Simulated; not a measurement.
# Decaying states in the gap of BaH2, part 2 of 3

How good a tunnel barrier is BaH2, and along which direction does it leak most?

PBE DFT, plane waves, PAW files (the session's first sound run).

So far, gap on path (eV): step 2 (the bulk crystal and its band edges) 1.78.

## Step 5: Complex bands, plane (001), k-mesh 6×6×4

Level of this step: PBE DFT, plane waves, PAW files; complex bands by layer matching along the plane's normal.

The same for the (001) plane, at (0, 0), (-0.3333, 0.3333) and (0.5, 0), to see how the decay depends on direction.

input.yaml

```yaml
crystal:
  lattice:
    - [4.4620250523, 0.0, 0.0]
    - [2.2310125262, 3.8642270477, 0.0]
    - [0.0, 0.0, 6.05529259]
  atoms:
    - { symbol: Ba, position: [0.6666666667, 0.6666666667, 0.75] }
    - { symbol: Ba, position: [0.3333333333, 0.3333333333, 0.25] }
    - { symbol: H, position: [0.3333333333, 0.3333333333, 0.75] }
    - { symbol: H, position: [0.6666666667, 0.6666666667, 0.25] }
    - { symbol: H, position: [0.0, 0.0, 0.5] }
    - { symbol: H, position: [0.0, 0.0, 0.0] }
kpoints:
  mp_grid: { grid: [6, 6, 4] }
scf:
  occupations: { method: fixed }
hamiltonian:
  xc: pbe
output:
  eigenvalues: true
  transmission:
    leads: [[0, 0]]
    kpoints: [[0.0, 0.0], [-0.3333, 0.3333], [0.5, 0.0]]
    e_range: [-1.0, 2.78]
    de: 0.06
```

Started as:

```
> dft run input.yaml --threads 2 --pin off --max-ram 4096MiB --backend cpu --events-out ev --progress --plain --runs-dir out
```

Numbers of over 12 decimals in the logs are rounded to 6 here.

The log of the run:

```text
[...]
Crystal: 6 atoms, lattice volume = 104.407 Å³
Basis set: ecut = 420 eV, 2055 PW (Γ)
Bands: 18, of which v1, the nominal top of the filled ones, is band 12 counted from 1 (11 counted from 0)
Symmetry: 24 space group operations
[...]
k-points: 21 of 144
[...]
SCF iter   1: F=—  HF=-11965.492138 eV  |F-HF|=—  |Δ(HF+E_count)|=         —  Δρ=1.32e-3  dr2=1.65e-3  ethr=1.77e-3  ⟨swp⟩=5.0  Hψ=1819  notcnv=0  defer=76
[...]
SCF iter   6: F=-11965.493944 eV  HF=-11965.493944 eV  |F-HF|=7.13e-10  |Δ(HF+E_count)|=   7.07e-8  Δρ=1.08e-6  dr2=1.71e-9  ethr=4.17e-10  ⟨swp⟩=9.1  Hψ=2211  notcnv=0
SCF 1 converged in 6 iterations: F = -11965.493944 eV  dr2 = 1.71e-9
[...]
transmission: 8 of 24 steps passed
transmission: 16 of 24 steps passed
transmission: 24 of 24 steps passed
SCF converged after 6 iterations
Free energy (F): -11965.493944 eV
[...]
Internal energy: -11965.493944 eV  (E = F + TS)
E sigma→0 (E₀):  -11965.493944 eV
Fermi energy:    6.090082 eV
[...]
--- Band table (eV; the first three rows and the last of 21) ---
  k-point 0: bands = [... 8 lower, 1.9693, 3.2828, 5.6883, 6.0901, 9.0796, 9.0796, 10.0422, 10.0422, ... 2 higher]
  k-point 1: bands = [... 8 lower, 2.3074, 3.3201, 5.5326, 6.0349, 8.8660, 8.8660, 9.5202, 9.5202, ... 2 higher]
  k-point 2: bands = [... 8 lower, 2.9957, 2.9957, 5.6712, 5.6712, 8.9525, 8.9525, 8.9525, 8.9525, ... 2 higher]
  k-point 20: bands = [... 8 lower, 4.4731, 4.4731, 4.6593, 4.6593, 7.8681, 7.8681, 10.6277, 10.6277, ... 2 higher]
--- Transmission ---
  basis      : 151 plane waves across, 8 finite elements along
  points     : 3, as listed
[...]
crystal 0  : Ba2H4, at the sites [0, 0], period 6.0553 Å: whole cells are its period
[...]
channels       : 0.000000e0 a spin
[...]
slowest decay  : 0.2450 /Å at (-0.3333, 0.3333)
```

The job ended after 35 s (2 threads of Arm Neoverse N1, shared host; peak memory 0.45 GiB; 62 s of CPU time).

This step gave:

| Quantity | Value |
| --- | --- |
| decay constant at the filling level, zone centre | 0.3357 Å⁻¹ |
| decay constant at the filling level, slowest listed point | 0.245 Å⁻¹ |

K parallel (0, 0); values up to 1.5 1/Å, a degenerate pair printed once or twice; energies at which all values exceed this have no row. The Im kz of the slowest decaying states by energy, zero at the highest filled level on the SCF mesh:

```
energy (eV)  decay 1 (Å⁻¹)  decay 2 (Å⁻¹)  decay 3 (Å⁻¹)
      -1.00          0.233          0.601          0.878
      -0.88          0.207          0.577          0.865
      -0.76          0.169          0.551          0.853
      -0.58          0.509          0.833              -
      -0.46          0.477          0.819              -
      -0.34          0.127          0.439          0.805
      -0.22          0.203          0.393          0.791
      -0.10          0.248          0.324          0.776
       0.02          0.163          0.281          0.762
       0.20          0.266          0.318          0.738
       0.32          0.292          0.338          0.722
       0.44          0.308          0.354          0.706
       0.56           0.32          0.368          0.689
       0.68          0.328          0.381          0.671
       0.80          0.334          0.391          0.653
       0.98          0.339          0.405          0.625
       1.10          0.340          0.412          0.605
       1.22          0.340          0.419          0.584
       1.34          0.339          0.425          0.563
       1.46          0.337          0.429          0.540
       1.58          0.334          0.434          0.516
       1.76          0.329          0.438          0.477
       1.88          0.324          0.441          0.450
       2.00          0.318          0.419          0.443
       2.12          0.312          0.386          0.444
       2.24          0.305          0.350          0.444
       2.36          0.297          0.308          0.444
       2.54          0.229          0.283          0.443
       2.66          0.151          0.273          0.442
       2.78          0.262          0.440              -
```

K parallel (-0.3333, 0.3333); values up to 1.5 1/Å, a degenerate pair printed once or twice; energies at which all values exceed this have no row. Table of Im kz of the slowest decaying states by energy, zero at the highest filled level on the SCF mesh:

```
energy (eV)  decay 1 (Å⁻¹)  decay 2 (Å⁻¹)  decay 3 (Å⁻¹)  decay 4 (Å⁻¹)
      -1.00          0.240          0.494          0.969              -
      -0.82          0.265          0.521          0.958              -
      -0.64          0.280          0.540          0.946              -
      -0.46          0.289          0.553          0.933              -
      -0.22          0.294          0.564          0.916              -
      -0.04          0.294          0.568          0.902              -
       0.02          0.293          0.569          0.898              -
       0.14          0.290          0.570          0.889              -
       0.32          0.283          0.570          0.874              -
       0.50          0.274          0.568          0.860              -
       0.68          0.261          0.565          0.845              -
       0.92          0.239          0.558          0.824           1.49
       1.10          0.218          0.551          0.807           1.48
       1.28          0.191          0.543          0.791           1.46
       1.46          0.156          0.533          0.773           1.45
       1.64          0.105          0.522          0.756           1.43
       1.82          0.510          0.737           1.42              -
       2.00          0.496          0.718           1.40              -
       2.24          0.476          0.692           1.38              -
       2.42          0.459          0.672           1.37              -
       2.60          0.440          0.650           1.35              -
       2.78          0.419          0.628           1.33              -
```

K parallel (0.5, 0); values up to 1.5 1/Å, a degenerate pair printed once or twice; energies at which all values exceed this have no row. The Im kz of the slowest decaying states by energy, zero at the highest filled level on the SCF mesh:

```
energy (eV)  decay 1 (Å⁻¹)  decay 2 (Å⁻¹)  decay 3 (Å⁻¹)  decay 4 (Å⁻¹)
      -1.00          0.232          0.774          0.779          0.919
      -0.82          0.280          0.764          0.810          0.872
      -0.64          0.307          0.749          0.829          0.841
      -0.46          0.323          0.733          0.790          0.866
      -0.22          0.334          0.710          0.748          0.889
      -0.04          0.338          0.692          0.722          0.901
       0.02          0.338          0.686          0.714          0.905
       0.14          0.338          0.673          0.700          0.910
       0.32          0.335          0.653          0.679          0.915
       0.50          0.330          0.632          0.660          0.918
       0.68          0.323          0.610          0.643          0.918
       0.92          0.311          0.578          0.619          0.917
       1.10          0.299          0.552          0.602          0.914
       1.28          0.285          0.524          0.585          0.909
       1.46          0.269          0.495          0.568          0.904
       1.64          0.250          0.463          0.550          0.897
       1.82          0.228          0.427          0.531          0.890
       2.00          0.201          0.388          0.512          0.881
       2.24          0.154          0.326          0.484          0.869
       2.42          0.101          0.270          0.462          0.858
       2.60          0.196          0.439          0.847           1.04
       2.78         0.0580          0.414          0.835           1.02
```

At the listed wavevectors the last open channel is at -0.04 eV and the next at +1.82 eV on the grid. At +0.86 eV, the grid energy nearest the filling level (the middle of the gap on the SCF mesh), the slowest state at the listed wavevectors decays with κ = 0.245 Å⁻¹, its amplitude falling by e over 4.1 Å; the first such run, plane (100), gave 0.190 Å⁻¹.

## Step 6: Decay over the two-dimensional zone, plane (001), k-mesh 6×6×4

The listed points could miss the slowest state, so one energy near mid-gap is solved on a mesh of 16×16.

Edit input.yaml of step 5 so:

```diff
@@ -20,6 +20,2 @@
   eigenvalues: true
-  transmission:
-    leads: [[0, 0]]
-    kpoints: [[0.0, 0.0], [-0.3333, 0.3333], [0.5, 0.0]]
-    e_range: [-1.0, 2.78]
-    de: 0.06
+  transmission: { leads: [[0, 0]], kmesh: [16, 16], e_range: [0.89, 0.9], de: 0.05 }
```

The log of the run:

```text
[...]
Crystal: 6 atoms, lattice volume = 104.407 Å³
Basis set: ecut = 420 eV, 2055 PW (Γ)
Bands: 18, of which v1, the nominal top of the filled ones, is band 12 counted from 1 (11 counted from 0)
Symmetry: 24 space group operations
[...]
k-points: 21 of 144
[...]
SCF iter   1: F=—  HF=-11965.492138 eV  |F-HF|=—  |Δ(HF+E_count)|=         —  Δρ=1.32e-3  dr2=1.65e-3  ethr=1.77e-3  ⟨swp⟩=5.0  Hψ=1819  notcnv=0  defer=76
[...]
SCF iter   6: F=-11965.493944 eV  HF=-11965.493944 eV  |F-HF|=7.13e-10  |Δ(HF+E_count)|=   7.07e-8  Δρ=1.08e-6  dr2=1.71e-9  ethr=4.17e-10  ⟨swp⟩=9.1  Hψ=2211  notcnv=0
SCF 1 converged in 6 iterations: F = -11965.493944 eV  dr2 = 1.71e-9
[...]
transmission: 32 of 240 steps passed
transmission: 64 of 240 steps passed
[...]
transmission: 240 of 240 steps passed
SCF converged after 6 iterations
Free energy (F): -11965.493944 eV
[...]
Internal energy: -11965.493944 eV  (E = F + TS)
E sigma→0 (E₀):  -11965.493944 eV
Fermi energy:    6.090082 eV
[...]
--- Band table (eV; the first three rows and the last of 21) ---
  k-point 0: bands = [... 8 lower, 1.9693, 3.2828, 5.6883, 6.0901, 9.0796, 9.0796, 10.0422, 10.0422, ... 2 higher]
  k-point 1: bands = [... 8 lower, 2.3074, 3.3201, 5.5326, 6.0349, 8.8660, 8.8660, 9.5202, 9.5202, ... 2 higher]
  k-point 2: bands = [... 8 lower, 2.9957, 2.9957, 5.6712, 5.6712, 8.9525, 8.9525, 8.9525, 8.9525, ... 2 higher]
  k-point 20: bands = [... 8 lower, 4.4731, 4.4731, 4.6593, 4.6593, 7.8681, 7.8681, 10.6277, 10.6277, ... 2 higher]
--- Transmission ---
  basis      : 151 plane waves across, 8 finite elements along
  points     : 30, standing for a mesh of 16 x 16
[...]
crystal 0  : Ba2H4, at the sites [0, 0], period 6.0553 Å: whole cells are its period
[...]
channels       : 0.000000e0 a spin
[...]
slowest decay  : 0.2457 /Å at (-0.3750, 0.3125)
```

The job ended after 33 s (2 threads; peak memory 0.46 GiB; 60 s of CPU time).

Numbers from this step:

```
least decay constant on the mesh : 0.2457 Å⁻¹
```

Slowest decay constant (1/Å; 0 where a channel is open) over k1 and k2. At 0.8900 eV from the Fermi level.

Ten even steps from '0' (0.246) to '9' (0.356):
```
5421124566666666
5200025677777776
4100146788888876
3101367899999876
4224678999999876
5456789999999876
5567899999999876
6678999989999876
5678999999998765
5678999999987654
4678999999876422
3678999998763101
4678888887641001
5677777776520002
5666666665421124
6554345565543455
```
Columns: k1 (b1) from -0.5 to 0.438; rows upwards: k2 (b2) from -0.5 to 0.438.

The least value on the mesh is 0.246 Å⁻¹ at +0.89 eV. At that energy the listed points give about 0.242 Å⁻¹ by interpolation, so the mesh holds no clearly slower state.

## Step 7: Band edges at another level

Against step 2, at the same geometry, the functional changes.

Total energies of two functionals don't compare.

This step: PBEsol DFT, plane waves, PAW files.

The edges again with PBEsol, at the same atoms.

input.yaml

```yaml
crystal:
  lattice:
    - [4.4620250523, 0.0, 0.0]
    - [-2.2310125262, 3.8642270477, 0.0]
    - [0.0, 0.0, 6.05529259]
  atoms:
    - { symbol: Ba, position: [0.6666666667, 0.3333333333, 0.75] }
    - { symbol: Ba, position: [0.3333333333, 0.6666666667, 0.25] }
    - { symbol: H, position: [0.3333333333, 0.6666666667, 0.75] }
    - { symbol: H, position: [0.6666666667, 0.3333333333, 0.25] }
    - { symbol: H, position: [0.0, 0.0, 0.5] }
    - { symbol: H, position: [0.0, 0.0, 0.0] }
kpoints:
  mp_grid: { grid: [6, 6, 4] }
  band_path: { path: [VBM, CBM], npoints: 30 }
scf:
  occupations: { method: fixed }
hamiltonian:
  xc: pbesol
output:
  eigenvalues: true
```

The log of the run:

```text
[...]
Crystal: 6 atoms, lattice volume = 104.407 Å³
Basis set: ecut = 420 eV, 2055 PW (Γ)
Bands: 18, of which v1, the nominal top of the filled ones, is band 12 counted from 1 (11 counted from 0)
Symmetry: 24 space group operations
[...]
k-points: 21 of 144
[...]
SCF iter   1: F=—  HF=-11790.927640 eV  |F-HF|=—  |Δ(HF+E_count)|=         —  Δρ=7.04e-3  dr2=4.47e-2  ethr=1.77e-3  ⟨swp⟩=4.9  Hψ=1819  notcnv=0  defer=76
[...]
SCF iter   6: F=-11790.915634 eV  HF=-11790.915634 eV  |F-HF|=2.07e-9  |Δ(HF+E_count)|=   8.22e-8  Δρ=1.99e-6  dr2=3.89e-9  ethr=3.84e-10  ⟨swp⟩=7.6  Hψ=2255  notcnv=0
SCF 1 converged in 6 iterations: F = -11790.915634 eV  dr2 = 3.89e-9
[...]
NSCF: frozen V_eff on 28 k-points
[...]
SCF converged after 6 iterations
Free energy (F): -11790.915634 eV
[...]
Internal energy: -11790.915634 eV  (E = F + TS)
E sigma→0 (E₀):  -11790.915634 eV
Fermi energy:    6.078210 eV
[...]
--- Band table (eV; the first three rows and the last of 21) ---
  k-point 0: bands = [... 8 lower, 1.8246, 3.1922, 5.6454, 6.0782, 8.8732, 8.8732, 9.8555, 9.8555, ... 2 higher]
  k-point 1: bands = [... 8 lower, 2.1731, 3.2271, 5.4833, 6.0246, 8.6600, 8.6600, 9.3201, 9.3201, ... 2 higher]
  k-point 2: bands = [... 8 lower, 2.8848, 2.8848, 5.6373, 5.6373, 8.7480, 8.7480, 8.7480, 8.7480, ... 2 higher]
  k-point 20: bands = [... 8 lower, 4.3882, 4.3882, 4.6146, 4.6146, 7.6351, 7.6351, 10.4378, 10.4378, ... 2 higher]
```

Wall time 10 s (2 threads); peak memory 0.33 GiB.

This step gave:

| Item | Value |
| --- | --- |
| free energy | -11790.9156 eV |
| Fermi energy | 6.078 eV |
| gap on the k-mesh | 1.557 eV |
| gap on path | 1.557 eV, by band count; negative where bands overlap |
| direct gap on path | 2.794 eV |

Electronic bands along the path, in eV, zero at the Fermi level (highest filled level under fixed occupations); v1 is the highest filled band, c1 the lowest empty one:

```
  point     v4     v3     v2     v1    c1    c2    c3    c4
    VBM  -4.25  -2.89  -0.43   0.00  2.79  2.79  3.78  3.78
halfway  -2.84  -2.16  -1.38  -1.36  2.71  3.03  3.57  4.10
    CBM  -1.69  -1.69  -1.46  -1.46  1.56  1.56  4.36  4.36
```

The electronic bands as a text plot (rows in eV, shown from -4.3 to 3.8 only; labels by their first letter):

```
    3.6 |++++++++++++++++       +++++++++++++++++++++++
    3.3 |        +++++++++++++++
    3.0 | ++++++++++++++++++++++++++++++++++
    2.6 |+++                      ++++++++  +++
    2.3 |                                 +++++++++
    2.0 |                                        ++++++++
    1.6 |                                              ++++++++++
    1.3 |
    1.0 |
    0.6 |
    0.3 |
   -0.1 |*******
   -0.4 |************
   -0.7 |        **********
   -1.1 |                  *******
   -1.4 |                         **********           **********
   -1.7 |                                   *********************
   -2.1 |                         ********** ******
   -2.4 |                  *******      *****
   -2.7 |******************         ****
   -3.1 |                       ****
   -3.4 |                  *****
   -3.7 |            ******
   -4.1 |************
         V                                                      C
```

The searched edges give 1.56 eV, as on the mesh.

[end of part 2 of 3]

[Logs are printed without paths, hosts, clocks, repeated set-up lines and the standing remarks that a program may print on its own settings, such as how far it seeks lower states.]

[Hosts, paths, dates, database ids (printed as entryN), source tags and the programs' standing remarks are cut or masked in the printed files.]
